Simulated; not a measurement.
## Band gap of WS2 (layers cut from the bulk crystal) from density functionals to GW

Wanted: a ladder of band gaps for WS2 (layers cut from the bulk crystal), from density functionals to G0W0.

Method: density functionals, hybrids and G0W0, plane waves, PAW.

## (1) The starting structure

The cell holds 6 atoms: 4 S and 2 W. Its edges and angles: a = 3.157 Å, b = 3.157 Å, c = 41.700 Å, α = 90.0°, β = 90.0°, γ = 120.0°. It derives from WS2. Regions: layer 1, 3 atoms (2 S and 1 W); layer 2, 3 atoms (2 S and 1 W). Vacuum lies along c.

The structure was relaxed with PBE-D3(BJ). The runs that relaxed it are not among those shown. Spin-orbit coupling is left out unless a step names it. The Coulomb interaction is cut off across the vacuum.

The logs state that the PAW files were generated under PBE.

## (2) PBE on the 9×9×1 mesh

Levels along a band path and on the mesh show where this functional puts the band edges.

This step: DFT, PBE, plane waves, PAW; PAW set soft_1.

input.yaml reads:

```yaml
crystal:
  lattice:
    - [3.1571023011, 0.0, 0.0]
    - [-1.5785511505, 2.7341307951, 0.0]
    - [0.0, 0.0, 41.7]
  atoms:
    - { symbol: S, position: [0.6666666667, 0.3333333333, 0.3892577191] }
    - { symbol: W, position: [0.3333333333, 0.6666666667, 0.4270625379] }
    - { symbol: S, position: [0.6666666667, 0.3333333333, 0.4648236041] }
    - { symbol: S, position: [0.3333333333, 0.6666666667, 0.5351763959] }
    - { symbol: W, position: [0.6666666667, 0.3333333333, 0.5729374621] }
    - { symbol: S, position: [0.3333333333, 0.6666666667, 0.6107422809] }
  periodic: [true, true, false]
kpoints:
  mp_grid: { grid: [9, 9, 1] }
  band_path:
    path:
      - [0, 0, 0]
      - [0.5, 0, 0]
      - [0.3333333333333, 0.3333333333333, 0]
      - [0, 0, 0]
    npoints: 10
hamiltonian:
  xc: pbe
  pseudopotentials: { kind: paw, paw: { folder: soft_1 } }
scf:
  occupations: { method: fermi_dirac, width: 0.02 }
  n_extra_bands: 6
output:
  eigenvalues: true
  write_density: true
  write_potential: true
  elf: true
  volumetric_format: npy
```

Run with:

```
> dft run input.yaml --threads 2 --pin off --max-ram 73728MiB --backend cuda --events-out ev --progress --plain --runs-dir out --devices 1 --max-vram 13GiB
```

Numbers of over 12 decimals in the logs are rounded to 6 here.

The log of the run:

```text
scf.n_extra_bands = 6 over 26 filled bands (N_el = 52.0): the run solves 32 bands
GPUs: using 1 of 1 available (devices: 1).
Engine: dft, x86_64-unknown-linux-gnu
Pseudopotentials: kind: paw
Pseudopotential: S, paw, valence charge 6, recommended cutoff 420 eV (normal), soft_1/S.paw
Pseudopotential: W, paw, valence charge 14, recommended cutoff 420 eV (normal), soft_1/W.paw
Functional definition: PBE
  parameter kappa = 0.804
  parameter beta = 0.066725
  exchange = pbe_x(kappa = kappa, mu = beta*pi^2/3)
  correlation = pbe_c(beta = beta)
device memory: the entry about to start is reckoned to put 3.0 GiB on a device that reports 38.9 GiB free (of which the cap on the GPU budget leaves the run 13.0 GiB)
GPU FFT provider: cuFFT
GPU libraries: cuBLAS 13.8.2, cuFFT 12.4.0, cuSOLVER 12.3.4
Crystal: 6 atoms, lattice volume = 359.952 Å³
Basis set: ecut = 420 eV, 6919 PW (Γ)
Bands: 32, of which v1, the nominal top of the filled ones, is band 26 counted from 1 (25 counted from 0)
Symmetry: 12 space group operations
Space group: P-3m1 (ITA 164), of the structure as read, at distance tolerance 7.1e-5 Å
k-points: 12 of 81
Non-local potential: S, projectors of the file, l = 0: 2, l = 1: 2, l = 2: 1
Non-local potential: W, projectors of the file, l = 0: 3, l = 1: 2, l = 2: 2, l = 3: 1
PAW form: soft (Blöchl's): semilocal exchange-correlation on the pseudo side does not see the compensation charge
PAW one-centre angular grid: S, 110 points (default); XC on 64 Gauss nodes
PAW one-centre angular grid: W, 590 points (default); XC on 64 Gauss nodes
Initial density: superposition of atomic densities (neutral atoms: chi_scale 0, normalization atom)
Initial wavefunctions: pseudopotential atomic-orbital guess
GPU buffer pool allocated for 165888 grid points (all kernels)
GPU transforms: local potential and band sums: pruned to the plane-wave sphere, on 24×24×288
Functional: x = pbe(κ = 0.804, μ = 0.219515), c = pbe(β = 0.066725)
SCF iter   1: F=—  HF=-24385.791093 eV  |F-HF|=—  |Δ(HF+E_count)|=         —  Δρ=2.55e-2  dr2=2.65e0  ethr=3.10e-3  ⟨swp⟩=16.4  Hψ=3284  notcnv=0
preconditioner: auto → Resta (q_TF=auto, 1.976 Å⁻¹)  ε∞=2.8  [insulator: Δε(μ)=1.443 eV  Ē_g=8.745 eV  σ=0.020 eV  W_gap=1.00  n_scr=26 (ndim 8)  ℏωp=11.7 eV  f_vac=0.687  D(μ)=0.00/eV (n_scr^D=0)  ε∞_Penn≈2.8  vacuum switching on, ρ_ref=5.5e-3 e/Å³]
SCF iter   2: F=—  HF=-24385.088144 eV  |F-HF|=—  |Δ(HF+E_count)|=   7.03e-1  Δρ=1.08e-2  dr2=6.13e-1  ethr=3.10e-3  ⟨swp⟩=4.2  Hψ=1081  notcnv=0
SCF iter   3: F=—  HF=-24385.014275 eV  |F-HF|=—  |Δ(HF+E_count)|=   7.39e-2  Δρ=6.41e-3  dr2=2.08e-1  ethr=1.18e-3  ⟨swp⟩=4.1  Hψ=827  notcnv=0
SCF iter   4: F=—  HF=-24384.980360 eV  |F-HF|=—  |Δ(HF+E_count)|=   3.39e-2  Δρ=1.89e-3  dr2=8.83e-3  ethr=4.00e-4  ⟨swp⟩=3.8  Hψ=893  notcnv=0
SCF iter   5: F=—  HF=-24384.981530 eV  |F-HF|=—  |Δ(HF+E_count)|=   1.17e-3  Δρ=4.47e-4  dr2=1.36e-3  ethr=1.70e-5  ⟨swp⟩=3.2  Hψ=966  notcnv=0
SCF iter   6: F=—  HF=-24384.981541 eV  |F-HF|=—  |Δ(HF+E_count)|=   1.10e-5  Δρ=1.55e-4  dr2=6.76e-4  ethr=2.61e-6  ⟨swp⟩=3.7  Hψ=867  notcnv=0
SCF iter   7: F=—  HF=-24384.981575 eV  |F-HF|=—  |Δ(HF+E_count)|=   3.39e-5  Δρ=1.02e-4  dr2=1.85e-4  ethr=1.30e-6  ⟨swp⟩=3.2  Hψ=653  notcnv=0
SCF iter   8: F=—  HF=-24384.981331 eV  |F-HF|=—  |Δ(HF+E_count)|=   2.44e-4  Δρ=4.46e-5  dr2=3.25e-5  ethr=3.55e-7  ⟨swp⟩=1.8  Hψ=488  notcnv=0
SCF iter   9: F=—  HF=-24384.981702 eV  |F-HF|=—  |Δ(HF+E_count)|=   3.71e-4  Δρ=7.37e-6  dr2=1.02e-6  ethr=6.25e-8  ⟨swp⟩=3.1  Hψ=683  notcnv=0
SCF iter  10: F=-24384.981702 eV  HF=-24384.981702 eV  |F-HF|=6.35e-8  |Δ(HF+E_count)|=   1.50e-8  Δρ=2.01e-6  dr2=8.34e-8  ethr=1.92e-10  ⟨swp⟩=5.5  Hψ=2031  notcnv=0
SCF 1 converged in 10 iterations: F = -24384.981702 eV  dr2 = 8.34e-8
[...]
device memory: the entry about to start is reckoned to put 2.7 GiB on a device that reports 38.3 GiB free (of which the cap on the GPU budget leaves the run 13.0 GiB)
NSCF: frozen V_eff on 31 k-points
WARN: The output density's exchange-correlation potential varies sharply where the density is thin. Do not read a vacuum level from v_tot or v_xc, or from such a field of the output density. On a cell that repeats whose density bears no net charge and no dipole along the vacuum's axis use v_es (v_loc + v_h of the components); under efield.dipole_correction with no amplitude use v_es + v_field, which holds any externa [...]
SCF converged after 10 iterations
Free energy (F): -24384.981702 eV
Harris-Foulkes:  -24384.981702 eV  (|F-HF|=6.35e-8)
Internal energy: -24384.981702 eV  (E = F + TS)
E sigma→0 (E₀):  -24384.981702 eV
Fermi energy:    -4.565905 eV
--- Per-component energies (eV) ---
  E_band       = -1244.911046
  E_kinetic    = 1269.301423
  E_local      = -191946.070577  (includes V_loc(G=0)·N_el)
  E_nonlocal   = 87.687473
  E_hartree    = 95250.994799
  E_xc         = -892.229369
  E_vxc        = -795.319687  (∫ρ·V_xc dr)
  E_paw        = -19589.426267  (= ΣΔE_a)
  E_vpaw       = -362.554346  (= ΣTr[D̂ρ^β])
  E_aug_tail   = 0.000309  (compensation charges beyond the density's cutoff)
  E_ewald      = 91434.760507
  E_smearing   = -0.000000  (= −TS)
  E_closure    = 0.000000  (closes the sum)
  Σ components = -24384.981702   (vs F -24384.981702, Δ=0.00e0)
--- Band table (eV; the first three rows and the last of 12) ---
  k-point 0: bands = [... 22 lower, -7.2440, -7.2440, -6.0147, -5.2662, -2.7681, -2.7681, -2.7502, -2.7502, ... 2 higher]
  k-point 1: bands = [... 22 lower, -7.2043, -6.8469, -6.0608, -5.5699, -3.0839, -2.9688, -2.8912, -2.8677, ... 2 higher]
  k-point 2: bands = [... 22 lower, -7.4625, -7.0667, -6.4532, -6.3817, -3.5728, -3.1523, -3.1464, -3.0071, ... 2 higher]
  k-point 11: bands = [... 22 lower, -8.0860, -8.0860, -5.7589, -5.6389, -3.7599, -3.7599, -2.7652, -2.0900, ... 2 higher]
```

It took 6.2 s on 1 × NVIDIA H100 80GB HBM3 (shared by 6 runs) with 2 threads of AMD EPYC 7R13 (Zen 3), shared host; peak memory 1 GiB.

Numbers from this step:

- filled bands: 26
- gap: 1.354 eV
- valence top at: Γ
- conduction bottom at: k = (0.167, 0.167, 0.000)
- least direct gap: 1.879 eV
- cell height: 41.70 Å
- thickness between outer atoms: 9.236 Å
- ionisation potential (top face): 5.266 eV
- electron affinity (top face): 3.912 eV

Over mesh and path the gap is 1.354 eV, from k = Γ to k = (0.167, 0.167, 0.000). The least direct gap found is 1.879 eV, at k = (0.333, 0.333, 0.000). On the 9×9×1 mesh alone the same run gives 1.451 eV, so that mesh misses an edge of PBE: 1.451 − 1.354 = +0.097 eV. The program's warnings for this run: xc potential rough in thin density.

## (3) PBE+SOC on the 9×9×1 mesh

This run has two-component orbitals with spin-orbit coupling.

This step: DFT, PBE with spin-orbit coupling, plane waves, PAW; PAW set soft_1.

Changes to input.yaml since step 2:

```diff
@@ -17,18 +17,17 @@
     path:
-      - [0, 0, 0]
-      - [0.5, 0, 0]
-      - [0.3333333333333, 0.3333333333333, 0]
-      - [0, 0, 0]
-    npoints: 10
+      - [0.0, 0.0, 0.0]
+      - [0.5, 0.0, 0.0]
+      - [0.3333333333, 0.3333333333, 0.0]
+      - [0.1666666667, 0.1666666667, 0.0]
+    npoints: 1
 hamiltonian:
   xc: pbe
-  pseudopotentials: { kind: paw, paw: { folder: soft_1 } }
+  pseudopotentials: { kind: paw_fr, paw: { folder: soft_1 } }
 scf:
-  occupations: { method: fermi_dirac, width: 0.02 }
-  n_extra_bands: 6
+  occupations: { method: fixed }
+  n_extra_bands: 12
+magnetization:
+  noncollinear: true
+  spin_orbit: true
 output:
   eigenvalues: true
-  write_density: true
-  write_potential: true
-  elf: true
-  volumetric_format: npy
```

The log of the run:

```text
[...]
GPUs: using 1 of 1 available (devices: 1).
[...]
non-collinear run that drives no moment, with spin-orbit: no starting moment large enough to seed its density (crystal.atoms[].spin), no starting occupations that ask for one, no magnetisation constraint and no magnetic field, so the semilocal B_xc is pinned to zero
[...]
GPU FFT provider: cuFFT
GPU libraries: cuBLAS 13.8.2, cuFFT 12.4.0, cuSOLVER 12.3.4
Crystal: 6 atoms, lattice volume = 359.952 Å³
Basis set: ecut = 420 eV, 6919 PW (Γ)
Bands: 64, of which v1, the nominal top of the filled ones, is band 52 counted from 1 (51 counted from 0)
Symmetry: 12 space group operations + 12 with time reversal
[...]
k-points: 12 of 81
Projection manifold: j_resolved (fully-relativistic pseudo-atomic orbitals)
[...]
GPU buffer pool allocated for 165888 grid points (all kernels)
[...]
site 1: m = (+0.0000, +0.0000, +0.0000) μB, |m| = 0.0000 μB  (R = 0.99 Å)
  site 2: m = (+0.0000, +0.0000, +0.0000) μB, |m| = 0.0000 μB  (R = 0.99 Å)
  site 3: m = (+0.0000, +0.0000, +0.0000) μB, |m| = 0.0000 μB  (R = 0.99 Å)
  site 4: m = (+0.0000, +0.0000, +0.0000) μB, |m| = 0.0000 μB  (R = 0.99 Å)
  site 5: m = (+0.0000, +0.0000, +0.0000) μB, |m| = 0.0000 μB  (R = 0.99 Å)
Free energy (F): -24434.232196 eV
[...]
Internal energy: -24434.232196 eV  (E = F + TS)
E sigma→0 (E₀):  -24434.232196 eV
Fermi energy:    -5.245478 eV
[...]
--- Band table (eV; the first three rows and the last of 12) ---
  k-point 0: bands = [... 48 lower, -5.9793, -5.9793, -5.2455, -5.2455, -2.8441, -2.8441, -2.8387, -2.8387, ... 8 higher]
  k-point 1: bands = [... 48 lower, -6.0341, -6.0341, -5.5521, -5.5521, -3.1541, -3.1541, -3.0652, -3.0652, ... 8 higher]
  k-point 2: bands = [... 48 lower, -6.4309, -6.4309, -6.3602, -6.3602, -3.6141, -3.6141, -3.2640, -3.2640, ... 8 higher]
  k-point 11: bands = [... 48 lower, -5.9076, -5.9076, -5.4732, -5.4732, -3.8039, -3.8039, -3.7646, -3.7646, ... 8 higher]
[key lines of the parts left out:]
SCF converged after 10 iterations
Magnetization: |M| = 0.0000 μB,  M = (+0.0000, +0.0000, +0.0000) μB
```

It took 4.5 s on 1 × NVIDIA H100 80GB HBM3 (shared by 6 runs) with 2 threads; peak memory 1 GiB.

This step gave:

```
gap                             : 1.291 eV
valence top at                  : Γ
conduction bottom at            : k = (0.167, 0.167, 0.000)
least direct gap                : 1.669 eV
cell height                     : 41.70 Å
thickness between outer atoms   : 9.236 Å
ionisation potential (top face) : 5.245 eV
electron affinity (top face)    : 3.955 eV
```

Over mesh and listed points the gap is 1.291 eV, from k = Γ to k = (0.167, 0.167, 0.000). The least direct gap found is 1.669 eV, at k = (0.333, 0.333, 0.000). On the 9×9×1 mesh alone the same run gives 1.386 eV, so that mesh misses an edge of PBE+SOC: 1.386 − 1.291 = +0.095 eV. PBE+SOC against PBE: 1.291 − 1.354 = −0.063 eV, with the same mesh, set of files (read in its fully relativistic form for the spin-orbit run) and cutoff, and both edges at the same k points. The spin-orbit run sees mesh and listed points alone, so its gap is an upper bound: the coupling can move an edge off these points, and the change over the zone, its sign included where it is small, is not known.

## (4) HSE06 on the 9×9×1 mesh

HSE06 mixes in a quarter of exact exchange at short range.

This step: DFT, HSE06, plane waves, PAW; PAW set soft_1.

Changes to input.yaml since step 3:

```diff
@@ -23,10 +23,7 @@
 hamiltonian:
-  xc: pbe
-  pseudopotentials: { kind: paw_fr, paw: { folder: soft_1 } }
+  xc: hse06
+  pseudopotentials: { kind: paw, paw: { folder: soft_1 } }
 scf:
   occupations: { method: fixed }
-  n_extra_bands: 12
-magnetization:
-  noncollinear: true
-  spin_orbit: true
+  n_extra_bands: 6
 output:
```

The log of the run:

```text
[...]
GPUs: using 1 of 1 available (devices: 1).
[...]
davidson cushion auto → on  (no smearing: the cushion is to keep the highest requested band from converging to the state above it; pin scf.eigensolver.cushion to override)
[...]
GPU FFT provider: cuFFT
GPU libraries: cuBLAS 13.8.2, cuFFT 12.4.0, cuSOLVER 12.3.4
Crystal: 6 atoms, lattice volume = 359.952 Å³
Basis set: ecut = 420 eV, 6919 PW (Γ)
[...]
k-point 0: bands = [... 22 lower, -7.8691, -7.8691, -6.4750, -5.6680, -2.4553, -2.4553, -2.4242, -2.4242, ... 2 higher]
  k-point 1: bands = [... 22 lower, -7.8769, -7.5178, -6.5412, -6.0069, -2.8309, -2.7006, -2.6067, -2.5679, ... 2 higher]
  k-point 2: bands = [... 22 lower, -8.2042, -7.7792, -6.9874, -6.9085, -3.3680, -2.9150, -2.9133, -2.7594, ... 2 higher]
  k-point 11: bands = [... 22 lower, -8.9232, -8.9232, -6.1668, -6.0378, -3.6684, -3.6684, -2.4287, -1.6796, ... 2 higher]
  the weakly bound empty levels are not read free of the cell's end (exact_exchange)
[key lines of the parts left out:]
Free energy (F): -24388.936646 eV
Fermi energy:    -5.667983 eV
```

The job ended after 35 s (1 × NVIDIA H100 80GB HBM3 (shared by 6 runs) with 2 threads; peak memory 1.9 GiB).

Numbers from this step:

```
gap                             : 1.922 eV
valence top at                  : Γ
conduction bottom at            : k = (0.167, 0.167, 0.000)
least direct gap                : 2.369 eV
ionisation potential (top face) : 5.668 eV
electron affinity (top face)    : 3.746 eV
exact-exchange fraction         : 0.25
```

Over mesh and listed points the gap is 1.922 eV, from k = Γ to k = (0.167, 0.167, 0.000). The least direct gap found is 2.369 eV, at k = (0.333, 0.333, 0.000). On the 9×9×1 mesh alone the same run gives 2.000 eV, so that mesh misses an edge of HSE06: 2.000 − 1.922 = +0.078 eV. HSE06 against PBE: 1.922 − 1.354 = +0.568 eV, with the same mesh, files and cutoff, and both edges at the same k points.

[end of part 1 of 2]

[Paths, hosts, dates, memory and timing lines, banners, echoed tables and standing remarks are left out of the program output.]

[Logs are printed without paths, hosts, clocks, repeated set-up lines and the standing remarks that a program may print on its own settings, such as how far it seeks lower states.]

[Runs of the session that timed out or met a known fault of the program may be left out.]

[Cells called generated may have been cut or substituted from an entry of the Crystallography Open Database or the Materials Project.]

[Hosts, paths, dates, database ids (printed as entryN), source tags and the programs' standing remarks are cut or masked in the printed files.]
